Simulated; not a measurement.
An input for the program (CBrF3 (P2_1/c)):

```yaml
crystal:
  lattice:
    - [7.9616, 0.0, 0.0]
    - [0.0, 5.8533, 0.0]
    - [-3.0148630402, 0.0, 7.5675568613]
  atoms:
    - { symbol: C, position: [0.8019228836, 0.1087765861, 0.6875466131] }
    - { symbol: C, position: [0.1980771164, 0.6087765861, 0.8124533869] }
    - { symbol: C, position: [0.1980771164, 0.8912234139, 0.3124533869] }
    - { symbol: C, position: [0.8019228836, 0.3912234139, 0.1875466131] }
    - { symbol: Br, position: [0.6476672577, 0.8868198133, 0.741661624] }
    - { symbol: Br, position: [0.3523327423, 0.3868198133, 0.758338376] }
    - { symbol: Br, position: [0.3523327423, 0.1131801867, 0.258338376] }
    - { symbol: Br, position: [0.6476672577, 0.6131801867, 0.241661624] }
    - { symbol: F, position: [0.9620068759, 0.121725103, 0.8217929354] }
    - { symbol: F, position: [0.0379931241, 0.621725103, 0.6782070646] }
    - { symbol: F, position: [0.0379931241, 0.878274897, 0.1782070646] }
    - { symbol: F, position: [0.9620068759, 0.378274897, 0.3217929354] }
    - { symbol: F, position: [0.7241975736, 0.3156138772, 0.6613413935] }
    - { symbol: F, position: [0.2758024264, 0.8156138772, 0.8386586065] }
    - { symbol: F, position: [0.2758024264, 0.6843861228, 0.3386586065] }
    - { symbol: F, position: [0.7241975736, 0.1843861228, 0.1613413935] }
    - { symbol: F, position: [0.8298667462, 0.0478050269, 0.5413839642] }
    - { symbol: F, position: [0.1701332538, 0.5478050269, 0.9586160358] }
    - { symbol: F, position: [0.1701332538, 0.9521949731, 0.4586160358] }
    - { symbol: F, position: [0.8298667462, 0.4521949731, 0.0413839642] }
kpoints:
  mp_grid: { grid: [2, 2, 2] }
hamiltonian:
  xc: pbe
  pseudopotentials: { kind: nc }
scf:
  occupations: { method: fixed }
gw:
  n_empty_bands: 573
  ecut_chi: 80
  qp_bands: [v4, c4]
  qp_kpoints: band_edges
  screening: { model: contour_deformation }
  pair_densities: pseudo
```

```sh
dft run input.yaml --threads 2 --pin off --max-ram 92160MiB --backend cuda --events-out ev --progress --plain --runs-dir out --devices 1 --max-vram 13GiB
```

Q: Estimate wall time and host memory on 1 × NVIDIA H100 80GB HBM3 (shared by 6 runs) with 2 threads of AMD EPYC 7R13 (Zen 3), shared host.

It took 57 s; on shared hardware allow 29 s to 1.9 min. Peak host memory was 5.7 GiB. The sizes that set the cost: 38407 plane waves a state, 8 irreducible k points, 637 bands summed, 573 plane waves in the screening and 10 SCF cycles.

The screening grows as filled bands × empty bands × pairs of k points, times the square of the screening basis for the matrix.

[Paths, hosts, dates, memory and timing lines, banners, echoed tables and standing remarks are left out of the program output.]

[Logs are printed without paths, hosts, clocks, repeated set-up lines and the standing remarks that a program may print on its own settings, such as how far it seeks lower states.]

[Runs of the session that timed out or met a known fault of the program may be left out.]

[Cells called generated may have been cut or substituted from an entry of the Crystallography Open Database or the Materials Project.]

[Hosts, paths, dates, database ids (printed as entryN), source tags and the programs' standing remarks are cut or masked in the printed files.]
